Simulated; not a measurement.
# Formation energy and levels of the substitutional impurity S_F in LaOF (P4/nmm)

Wanted: the transition levels of a substitutional impurity in LaOF (P4/nmm), from a cell of 72 host atoms with 1 F taken out and 1 S put in.

Calculated with an electronic-structure code; place-levels on PBEsol runs: charge-transition levels and formation energies with image-charge correction and potential alignment at the atomic sites.

### Step 1. The starting structure

The cell holds 72 atoms: 24 La, 24 O, 23 F and 1 S. Cell: a = 9.034 Å, b = 11.427 Å, c = 11.556 Å, α = 90.0°, β = 90.0°, γ = 108.4°. It derives from LaOF (space group P4/nmm). Nearest the centre at fractional (0.667, 0.667, 0.500): S72 at 0.00 Å, La39 at 2.60 Å, La60 at 2.60 Å, La59 at 2.60 Å, La38 at 2.60 Å, F67 at 2.86 Å, F33 at 2.86 Å, F69 at 2.86 Å.

Structure file:

```xyz
72
Lattice="8.0805 4.0402 0.0000 -8.0805 8.0805 0.0000 0.0000 0.0000 11.5557" Properties=species:S:1:pos:R:3 pbc="T T T"
La   -2.0201    4.0402    4.1375
La    2.0201    4.0402    4.1375
La    6.0603    4.0402    4.1375
La    0.0000    2.0201    1.6403
La    4.0402    2.0201    1.6403
La    4.0402    6.0603    1.6403
O     0.0000    0.0000    2.8889
O     0.0000    4.0402    2.8889
O     4.0402    4.0402    2.8889
O    -2.0201    2.0201    2.8889
O     2.0201    2.0201    2.8889
O     2.0201    6.0603    2.8889
F    -2.0201    2.0201    0.0000
F     2.0201    2.0201    0.0000
F     2.0201    6.0603    0.0000
F     0.0000    0.0000    0.0000
F     0.0000    4.0402    0.0000
F     4.0402    4.0402    0.0000
La   -2.0201    4.0402    9.9154
La    2.0201    4.0402    9.9154
La    6.0603    4.0402    9.9154
La    0.0000    2.0201    7.4182
La    4.0402    2.0201    7.4182
La    4.0402    6.0603    7.4182
O     0.0000    0.0000    8.6668
O     0.0000    4.0402    8.6668
O     4.0402    4.0402    8.6668
O    -2.0201    2.0201    8.6668
O     2.0201    2.0201    8.6668
O     2.0201    6.0603    8.6668
F    -2.0201    2.0201    5.7779
F     2.0201    2.0201    5.7779
F     2.0201    6.0603    5.7779
F     0.0000    0.0000    5.7779
F     0.0000    4.0402    5.7779
F     4.0402    4.0402    5.7779
La   -6.0603    8.0805    4.1375
La   -2.0201    8.0805    4.1375
La    2.0201    8.0805    4.1375
La   -4.0402    6.0603    1.6403
La    0.0000    6.0603    1.6403
La    0.0000   10.1006    1.6403
O    -4.0402    4.0402    2.8889
O    -4.0402    8.0805    2.8889
O     0.0000    8.0805    2.8889
O    -6.0603    6.0603    2.8889
O    -2.0201    6.0603    2.8889
O    -2.0201   10.1006    2.8889
F    -6.0603    6.0603    0.0000
F    -2.0201    6.0603    0.0000
F    -2.0201   10.1006    0.0000
F    -4.0402    4.0402    0.0000
F    -4.0402    8.0805    0.0000
F     0.0000    8.0805    0.0000
La   -6.0603    8.0805    9.9154
La   -2.0201    8.0805    9.9154
La    2.0201    8.0805    9.9154
La   -4.0402    6.0603    7.4182
La    0.0000    6.0603    7.4182
La    0.0000   10.1006    7.4182
O    -4.0402    4.0402    8.6668
O    -4.0402    8.0805    8.6668
O     0.0000    8.0805    8.6668
O    -6.0603    6.0603    8.6668
O    -2.0201    6.0603    8.6668
O    -2.0201   10.1006    8.6668
F    -6.0603    6.0603    5.7779
F    -2.0201    6.0603    5.7779
F    -2.0201   10.1006    5.7779
F    -4.0402    4.0402    5.7779
F    -4.0402    8.0805    5.7779
S     0.0000    8.0805    5.7779
```

Screening for the image-charge correction: ε∞ = (3.78, 3.78, 3.33), ε0 = (17.99, 17.99, 12.96), computed on the host (DFPT, PBEsol, on the r2SCAN cell), and a cell off the functional's own equilibrium shifts the ionic part.

The cell's shortest repeat is 9.0 Å.

### Step 2. The runs of each charge state

A transition level is the Fermi level at which two charge states cost the same, so each charge needs its own total energy, at its own relaxed structure.

Random displacements of about 0.05 Å break the site symmetry at the start, so that the relaxation can reach a distorted minimum if there is one. Forces are taken at one point at (¼, ¼, ¼). The cell holds 1 electron more than the neutral one, with a uniform background that keeps it neutral on the whole.

The sampling was tested on the host first: at the k-points planned (1x1x1 shifted 0.25 0.25 0.25) its energy lies 0.000 eV an atom from the dense-mesh value, under the bound of 0.02 eV set for this test; that bounds the host's error, not the defect's.

One state's input; the others differ in charge, spin, start and seed, and in occupations where the table says so.

qm1.relax/input.yaml reads:

```yaml
crystal:
  lattice:
    - [8.08045284, 4.04022642, 0.0]
    - [-4.04022642, 4.04022642, 0.0]
    - [0.0, 0.0, 5.77785581]
  atoms:
    - { symbol: La, position: [0.16666667, 0.83333333, 0.71610369] }
    - { symbol: La, position: [0.5, 0.5, 0.71610369] }
    - { symbol: La, position: [0.83333333, 0.16666667, 0.71610369] }
    - { symbol: La, position: [0.16666667, 0.33333333, 0.28389631] }
    - { symbol: La, position: [0.5, 0.0, 0.28389631] }
    - { symbol: La, position: [0.83333333, 0.66666667, 0.28389631] }
    - { symbol: O, position: [0.0, 0.0, 0.5] }
    - { symbol: O, position: [0.33333333, 0.66666667, 0.5] }
    - { symbol: O, position: [0.66666667, 0.33333333, 0.5] }
    - { symbol: O, position: [0.0, 0.5, 0.5] }
    - { symbol: O, position: [0.33333333, 0.16666667, 0.5] }
    - { symbol: O, position: [0.66666667, 0.83333333, 0.5] }
    - { symbol: F, position: [0.0, 0.5, 0.0] }
    - { symbol: F, position: [0.33333333, 0.16666667, 0.0] }
    - { symbol: F, position: [0.66666667, 0.83333333, 0.0] }
    - { symbol: F, position: [0.0, 0.0, 0.0] }
    - { symbol: F, position: [0.33333333, 0.66666667, 0.0] }
    - { symbol: F, position: [0.66666667, 0.33333333, 0.0] }
  supercell: [1, 2, 2]
  defects: [{ substitution: { at: 71, symbol: S } }]
total_charge: -1
basis:
  ecutwfc: 420
  xc_grid: 2
hamiltonian:
  xc: pbesol
kpoints:
  mp_grid: { grid: [1, 1, 1], shift: [0.25, 0.25, 0.25] }
scf:
  occupations: { method: fixed }
  max_iter: 80
output:
  forces: true
  charged_corrections:
    epsilon: [3.78, 3.78, 3.33]
    static_epsilon: [17.99, 17.99, 12.96]
relax:
  f_tol: 0.02
  max_steps: 80
  random_displacement: { amplitude: 0.05, seed: 3876 }
checkpoint:
  write: "../qm1.relax.run"
  compress: false
  write_wavefunctions: true
  write_every: 100000
```

On the command line:

```bash
> dft run input.yaml --threads 4 --pin off --max-ram 7536MiB --backend cpu --events-out ev --progress --plain --runs-dir out
```

Defect states can disperse in a cell of this size, so the energy is taken again at a 2×2×2 shifted mesh, on the relaxed structure.

The run of this state that the levels use, under PBEsol:

qm1.point/input.yaml reads:

```yaml
crystal:
  checkpoint: "../qm1.relax.run"
  host: checkpoint
total_charge: -1
basis:
  ecutwfc: 420
  xc_grid: 2
hamiltonian:
  xc: pbesol
kpoints:
  mp_grid: { grid: [2, 2, 2], shift: [0.5, 0.5, 0.5] }
scf:
  occupations: { method: fermi_dirac, width: 0.01 }
  max_iter: 80
output:
  forces: true
  eigenvalues: true
  charged_corrections:
    epsilon: [3.78, 3.78, 3.33]
    static_epsilon: [17.99, 17.99, 12.96]
    defect_position: [0.666667, 0.666667, 0.5]
  eigenstates: { localisation: true }
  populations: true
  band_densities: [{ bands: [v1, v1] }, { bands: [c1, c1] }]
  write_density: true
  write_potential: true
  volumetric_format: npy
checkpoint:
  read: "../qm1.relax.run"
  write: "../qm1.point.run"
  compress: false
  write_wavefunctions: false
  write_every: 100000
```

Relaxations under PBEsol at one point at (¼, ¼, ¼); times on 4 threads of Arm Neoverse V2, shared host:

```csv
charge,moment (μB),occupations,outcome,steps,largest displacement against the far atoms (Å),time
−1,0,fixed,converged,5,0.20,2 min
0,1,fixed,converged,6,0.18,5.7 min
```

Single points under PBEsol at a 2×2×2 shifted mesh; times on 4 threads of Arm Neoverse V2, shared host:

```csv
charge,moment (μB),occupations,outcome,time
−1,0,fermi-dirac,converged,2.9 min
0,1,fermi-dirac,converged,6.4 min
```

Distances (Å) from S72 to the nearest atoms after relaxation with PBEsol:

| charge | moment (μB) | 1. | 2. | 3. | 4. | 5. | 6. |
| --- | --- | --- | --- | --- | --- | --- | --- |
| −1 | 0 | La 2.69 | La 2.69 | La 2.69 | La 2.69 | O 3.01 | O 3.02 |
| 0 | 1 | La 2.75 | La 2.75 | La 2.75 | La 2.75 | O 2.82 | O 2.84 |

### Step 3. place-levels, PBEsol

A charged cell interacts with its images and the background, and its potential has another zero than the host's. place-levels removes the first by a point-charge model, screened by the static dielectric constant since the ions have relaxed around the charge, and the second by comparing potentials at atoms far from the defect.

The host is a run of the defect-free crystal in the same cutoffs, grids and k-points, so that basis and sampling errors cancel in part in the differences. Its band edges come from a run of the primitive cell that searches the zone for them. The host is run in a cell of 18 atoms on a matching mesh. Chemical potentials are energies per atom of F (F2 molecule) and S (S12 rings, Pnnm, not the stable S8 form), run with the same functional and cutoff.

levels.point.yaml reads:

```yaml
host:
  run: host.point.run
  levels_from: { run: edges.point.run }
states: [qm1.point.run, q0_M1.point.run]
geometry_from:
  qm1.point.run: qm1.relax.run
  q0_M1.point.run: q0_M1.relax.run
  host.point.run: host.relax.run
chemical_potentials:
  F:
    energy: -797.642924
    dataset: <sha256 of the dataset>
  S:
    energy: -884.879081
    dataset: "<sha256 of the dataset>"
epsilon: [3.78, 3.78, 3.33]
static_epsilon: [17.99, 17.99, 12.96]
vertical:
  - { from: qm1.point.run, to: qm1.point_neutral.run }
```

On the command line:

```bash
> dft place-levels levels.point.yaml -- --threads 4 --pin off --max-ram 7536MiB
```

Numbers of over 12 decimals in the logs are rounded to 6 here.

Output:

```text
[... repeated set-up lines and file paths are left out, and long positions are rounded to six places ...]
(0/-1) 0.807 eV above the valence edge, 3.799 eV under the conduction edge
formation energy of charge 0: +6.308 eV with the Fermi level at the valence edge
formation energy of charge -1: +7.115 eV with the Fermi level at the valence edge
vertical -1 to 0: no energy, since no alignment is typed
  the change from vertical[0].from (qm1.point.run) to vertical[0].to (qm1.point_neutral.run): by its spins about the atoms it stands at 0.667 0.667 0.493, with an rms radius of about 3.9 Å (1.8 2.0 2.8 Å across the planes of the cell's vectors); [...]
  edges by pbesol of host.levels_from (edges.point.run), its mesh sampled to repeats of 28.28 Å (the valence edge +0.028 eV and the conduction edge -0.053 eV from those of the host's own run), gap 4.605 eV; the host is sampled to repeats of 24.24 Å
  the defect's cells are sampled to repeats of 24.24 Å, like sampling
  charge 0: +0.000 eV for its dipole among its images, +0.000 omitted
  charge -1: -180764.6678 eV with its correction of +0.027 eV, at epsilon [17.99, 17.99, 12.96], aligned at sites: +0.0895 eV, mean over 49 atomic sites at or beyond 4.52 Å from the defect at [0.6667, 0.6667, 0.5000], with +0.000000 for the charge's moments [...]
  of states[1] (q0_M1.point.run): its displacements don't fall off away from the defect: farther atoms stand 0.037 Å off the host's places. [...]
  of states[0] (qm1.point.run): it parts from the run at its places by a charge that spreads by about 2.8 Å along one vector (2 Å or more is wide), by the spins about the atoms, where the cell does not tell a trapped carrier from a band state. [...]
  of vertical[0].from (qm1.point.run): its displacements don't fall off away from the defect: farther atoms stand 0.027 Å off the host's places. [...]
  vertical[0].to (qm1.point_neutral.run): levels filled in part (TS 0.004 eV): its energy is of no whole electron's
  of vertical[0].to (qm1.point_neutral.run): its displacements don't fall off away from the defect: farther atoms stand 0.027 Å off the host's places. [...]
```

It took 0.21 s on 4 threads of Arm Neoverse V2, shared host.

Levels between the charges placed, in eV above the valence top:

|  | gap (eV) | (0/−1) |
| --- | --- | --- |
| PBEsol | 4.61 | 0.81 |

Corrections by state:

```csv
charge,moment (μB),image terms and alignment (eV),band filling (eV),ε used,"over the lowest of its charge, as the program ranks them, band filling apart (eV)"
0,1.0,0.000,-,-,0.000
−1,0.0,0.027,-,"principal values (12.96, 17.99, 17.99)",0.000
```

The charged structures listed were also run neutral, and place-levels reads from each pair, by the potential or the spins, how wide the charge is by which they differ; that can be the carrier of either run.

```csv
charge,rms radius (Å),spread where it is widest against the cell (Å),wide from (Å),reading
−1,3.9,2.79,2.00,wide
```

The neutral runs of these pairs need not share the spin of the lowest neutral state, and very wide values only mean spread over the cell.

From the program's caveats on the states, each cut to its opening words:

- charge 0 (1 μB): its displacements don't fall off away from the defect: farther atoms stand 0.037 Å off the host's places
- charge −1: it parts from the run at its places by a charge that spreads by about 2.8 Å along one vector (2 Å or more is wide), by the spins about the atoms, where the [...]
- charge −1: its displacements don't fall off away from the defect: farther atoms stand 0.027 Å off the host's places

Chemical potentials of the elements' reference phases, run alike. Formation energy by charge state (elemental references; gap 4.61 eV):

| charge | at valence top (eV) | at conduction bottom (eV) | correction included (eV) |
| --- | --- | --- | --- |
| 0 | 6.31 | 6.31 | 0.00 |
| −1 | 7.11 | 2.51 | 0.03 |

Fermi level (eV), lowest formation energy (eV) and a bar from the least value:
```
     0.00       6.31 ##############################
     0.42       6.31 ##############################
     0.84       6.28 ##############################
     1.25       5.86 ##########################
     1.67       5.44 #######################
     2.09       5.02 ####################
     2.51       4.60 #################
     2.93       4.18 #############
     3.35       3.76 ##########
     3.77       3.35 #######
     4.19       2.93 ###
     4.61       2.51
```

### Step 4. The same at the relaxations' own k-points

The relaxations' own energies give the levels at their sampling, for comparison.

levels.relax_mesh.yaml reads:

```yaml
host:
  run: host.relax.run
  levels_from: { run: edges.relax.run }
states: [qm1.relax.run, q0_M1.relax.run]
chemical_potentials:
  F:
    energy: -797.642924
    dataset: <sha256 of the dataset>
  S:
    energy: -884.879081
    dataset: "<sha256 of the dataset>"
```

On the command line:

```bash
> dft place-levels levels.relax_mesh.yaml -- --threads 4 --pin off --max-ram 7536MiB
```

Output:

```text
(0/-1) 0.805 eV above the valence edge, 3.801 eV under the conduction edge
formation energy of charge 0: +6.308 eV with the Fermi level at the valence edge
formation energy of charge -1: +7.113 eV with the Fermi level at the valence edge
  edges by pbesol of host.levels_from (edges.relax.run), its mesh sampled to repeats of 28.28 Å (the valence edge +0.078 eV and the conduction edge -0.059 eV from those of the host's own run), gap 4.605 eV; the host is sampled to repeats of 14.67 Å
[... the lines on each state left out ...]
```

Wall time 0.09 s (4 threads).

Levels between neighbouring charges, in eV above the valence top:

|  | gap (eV) | (0/−1) |
| --- | --- | --- |
| one point at (¼, ¼, ¼) | 4.61 | 0.80 |
| a 2×2×2 shifted mesh | 4.61 | 0.81 |

Going from one point at (¼, ¼, ¼) to a 2×2×2 shifted mesh moves the levels that carry no band-filling term by up to 0.00 eV and formation energies against the elements by up to 0.00 eV.

### Step 5. Summary of results

| Property | Result |
| --- | --- |
| gap of the host | 4.61 eV (PBEsol) |
| level (0/minus 1) | 0.81 eV above the valence top |
| lowest of the charges placed, just above the valence top (0.02 eV) | 0 |
| lowest of the charges placed, just below the conduction bottom (0.02 eV) | −1 |
| lowest formation energy at mid-gap of the charges run, elemental references | 4.81 eV |

Of the charges placed (−1 and 0), the lowest changes at 0.81 eV (0/−1) above the valence top, in a gap of 4.61 eV. Charges above 0 and below −1 were not placed, so these runs say nothing of levels that involve them. States placed: 0 at 1 μB; −1 at 0 μB. Other spin states or structures, where not listed, weren't placed. S is taken at its element; compounds, which aren't counted here, bound the chemical potentials and would shift these formation energies. Going from one point at (¼, ¼, ¼) to a 2×2×2 shifted mesh moves the levels that carry no band-filling term by up to 0.00 eV and formation energies against the elements by up to 0.00 eV. What this leaves open: PBEsol makes the gap too small and tends to spread out bound carriers; where a gas molecule sets a chemical potential or the host's formation energy, its binding is uncorrected; spin–orbit coupling, which can matter with heavy atoms, is left out.

[Logs are printed without paths, hosts, clocks, repeated set-up lines and the standing remarks that a program may print on its own settings, such as how far it seeks lower states.]

[Hosts, paths, dates, database ids (printed as entryN), source tags and the programs' standing remarks are cut or masked in the printed files.]

[Where a table of states has a column of steps, it counts the stored structures, which are thinned; the runs took as many ionic steps or more.]

[A defect's name tells the site on which it was built; relaxed atoms can leave that site.]

[For some hosts the program warned that the k-mesh of the response run may be too coarse for force constants and the static dielectric constant; such warnings are not shown here.]
